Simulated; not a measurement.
# GdSi: parallel and opposed starts, part 2 of 2

A self-consistent run ends on one state, which hangs on the start. Several orders of GdSi are therefore started and their energies compared.

Plane-wave spin-polarised DFT; first run at LDA; each input names its own settings.

So far, largest site moment (μB): step 2 (order 1, typed as ferro ++++) 7.02; step 3 (order 2, typed as antiferro +−+−) 6.99; step 4 (start 3: antiferro q=(0,0,1/2) +−+−−++−) 7.02; step 5 (order 4, typed as antiferro ++−−) 7.00.

In doubt: couplings from runs with rigid moments are approximate, which bears on exchange couplings and what follows from them.

## (6) Start 5: antiferro q=(1/2,0,1/2) +−+−+−−+

Level of this step: LDA; plane-wave spin-polarised DFT, collinear, default PAW files, self-consistent single point.

A self-consistent run from these starting moments shows which magnetic state they lead to.

The cell is doubled to 16 atoms to hold this order.

Input file input.yaml:

```yaml
crystal:
  lattice:
    - [11.528511829, 0.0, 0.0]
    - [0.0, 3.8902639601, 0.0]
    - [5.7601454321, 0.0, 7.9441492404]
  atoms:
    - { symbol: Gd, position: [0.352650085, 0.25, 0.17920965], spin: 7.0 }
    - { symbol: Gd, position: [0.852650085, 0.25, 0.17920965], spin: -7.0 }
    - { symbol: Gd, position: [0.03155415, 0.75, 0.32073878], spin: 7.0 }
    - { symbol: Gd, position: [0.53155415, 0.75, 0.32073878], spin: -7.0 }
    - { symbol: Gd, position: [0.64734992, 0.75, 0.82079034], spin: 7.0 }
    - { symbol: Gd, position: [0.14734992, 0.75, 0.82079034], spin: -7.0 }
    - { symbol: Gd, position: [0.96844585, 0.25, 0.67926122], spin: -7.0 }
    - { symbol: Gd, position: [0.46844585, 0.25, 0.67926122], spin: 7.0 }
    - { symbol: Si, position: [0.17310844, 0.25, 0.03350882] }
    - { symbol: Si, position: [0.67310844, 0.25, 0.03350882] }
    - { symbol: Si, position: [0.79358533, 0.25, 0.53390405] }
    - { symbol: Si, position: [0.29358533, 0.25, 0.53390405] }
    - { symbol: Si, position: [0.82689156, 0.75, 0.96649118] }
    - { symbol: Si, position: [0.32689156, 0.75, 0.96649118] }
    - { symbol: Si, position: [0.20641467, 0.75, 0.46609595] }
    - { symbol: Si, position: [0.70641467, 0.75, 0.46609595] }
magnetization:
  spin_polarized: true
kpoints:
  mp_grid: { grid: [5, 11, 6] }
hamiltonian:
  xc: lda
scf:
  occupations: { method: fermi_dirac, width: 0.05 }
  lower_state_search: "off"
checkpoint:
  write: ground.run
  compress: false
  write_wavefunctions: false
  write_every: 100000
```

Started as:

```
> dft run input.yaml --threads 4 --pin off --max-ram 8192MiB --backend cpu --events-out ev --progress --plain --runs-dir out
```

Numbers of over 12 decimals in the logs are rounded to 6 here.

The program printed:

```text
[...]
Crystal: 16 atoms, lattice volume = 356.287 Å³
Basis set: ecut = 420 eV, 7025 PW (Γ)
Bands: 140, of which v1, the nominal top of the filled ones, is band 88 counted from 1 (87 counted from 0)
Symmetry: 2 space group operations
[...]
k-points: 96 of 330 (time reversal used)
[...]
Starting moments: Σ|m| = 56 μB on 8 of 16 sites
[...]
Free energy (F): -77897.446604 eV
[...]
Internal energy: -77897.343147 eV  (E = F + TS)
E sigma→0 (E₀):  -77897.394875 eV
Entropy (-TS):   -0.103457 eV (-6.466 meV/atom)
Fermi energy:    12.007627 eV
[...]
[key lines of the parts left out:]
SCF converged after 20 iterations
Magnetization: 0.0000 μB (88.0000 up, 88.0000 down)
```

The job ended after 5.5 min (4 threads of Arm Neoverse V1, shared host; peak memory 5 GiB).

The run ends antiferromagnetic, with moments up to 7.02 μB, 3.14 meV an atom above the first run in free energy.

## (7) Energies of the orders

Lowest of the starts tried; no proof of the ground state. Ranking, by row:

```
                     typed order        final state  order kept  energy over the lowest (meV an atom)  energy (meV a magnetic atom)  largest moment (μB)  net moment (μB a cell)  atoms
                      ferro ++++      ferromagnetic         yes                                     0                             0                 7.02                   28.92      8
  antiferro q=(0,0,1/2) +-+--++-  antiferromagnetic         yes                                 0.955                          1.91                7.024                       0     16
                  antiferro ++--  antiferromagnetic         yes                                 1.697                         3.394                6.996                       0      8
antiferro q=(1/2,0,1/2) +-+-+--+  antiferromagnetic         yes                                 3.136                         6.273                7.016                       0     16
                  antiferro +-+-  antiferromagnetic         yes                                  5.64                         11.28                6.987                   0.002      8
```

## (8) Against a Heisenberg model

Couplings from a run on the lowest state (rigid moments), the nearest shells, then any above a tenth of the largest J:

```
 pair  distance (Å)  mean J (meV)  range within the shell (meV)
Gd–Gd          3.65          1.87                         0.066
Gd–Gd          3.70          2.09                         0.094
Gd–Gd          3.89        -0.175                         0.038
Gd–Gd          4.26        -0.575                         0.031
Gd–Gd          5.61       -0.0387                          0.32
Gd–Gd          5.76        0.0966                          0.11
Gd–Gd          5.79         0.150                             0
Gd–Gd          6.60        -0.155                             0
Gd–Gd          6.63         0.219                             0
Gd–Gd          7.86        -0.430                         0.021
Gd–Gd          7.89        -0.365                             0
Gd–Gd          9.62         0.219                             0
Gd–Gd          9.68         0.278                             0
```

With E = −Σ J e·e over ordered pairs, summed pair by pair out to 9.82 Å, the orders cost (meV a magnetic atom):

```
                     typed order  self-consistent  from the couplings
                      ferro ++++              0.0                 0.0
  antiferro q=(0,0,1/2) +-+--++-              1.9                 4.1
                  antiferro ++--              3.4                 5.5
antiferro q=(1/2,0,1/2) +-+-+--+              6.3                 9.5
                  antiferro +-+-             11.3                15.1
```

## (9) What came out

```yaml
lowest_state_found: ferromagnetic (typed ferro ++++)
largest_site_moment_in_that_state: 7.02 μB
net_moment_a_cell_in_that_state: 28.9 μB
next_state: antiferromagnetic, 1.91 meV a magnetic atom higher
```

What this shows: Of the runs that finished, the ferromagnetic state from the start «ferro ++++» lies lowest, with moments up to 7.02 μB, 1.9 meV a magnetic atom below the next, an antiferromagnetic state. The two lowest states lie so close that the mesh, the functional or spin–orbit coupling could swap them. The moments on Gd change by no more than 1 % between the orders, so they keep their size. A coupling run on the lowest state with moments reads a negative rotation (-1.0 meV a cell at q = (0.00, 0.00, 0.25) of its cell, a point of a coarse mesh), so another order, collinear or not, may lie lower; for orders in the ranking the self-consistent energies outweigh this reading. The couplings rank the orders as the self-consistent runs do; the largest miss is 3.79 meV, on an order at 11.3 meV. These are free energies at a smearing of 0.05 eV; extrapolated to zero width the step to the next state is 1.28 meV a magnetic atom.

**Limits.** The k meshes of the cells are not all equivalent, which blurs small differences. Only free energies at a smearing of 0.05 eV are compared; with states at the Fermi level the differences shift at zero width. Only 5 distinct end states were reached, which is no proof of the ground state: further patterns and wavevectors are not in the ranking. The cell is a computed entry of a database, at its computed volume; whether it is the phase that this substance takes at low temperature was not checked, so the results belong to this structure alone. The program's own search for lower states was off in the run that this rests on. Without a U the 4f levels lie too near the Fermi level, which distorts moments, couplings and any orbital moment. The 4f shell is half filled, so it carries no orbital moment to first order.

[Logs and program files are shortened in this print: banners, set-up blocks, solver, clock and traceback lines can be left out without a mark of their own.]

[Logs are printed without paths, hosts, clocks, repeated set-up lines and the standing remarks that a program may print on its own settings, such as how far it seeks lower states.]

[Hosts, paths, dates, database ids (printed as entryN), source tags and the programs' standing remarks are cut or masked in the printed files.]

[Where a cell is said to come from a database of computed structures, the database is the Materials Project.]
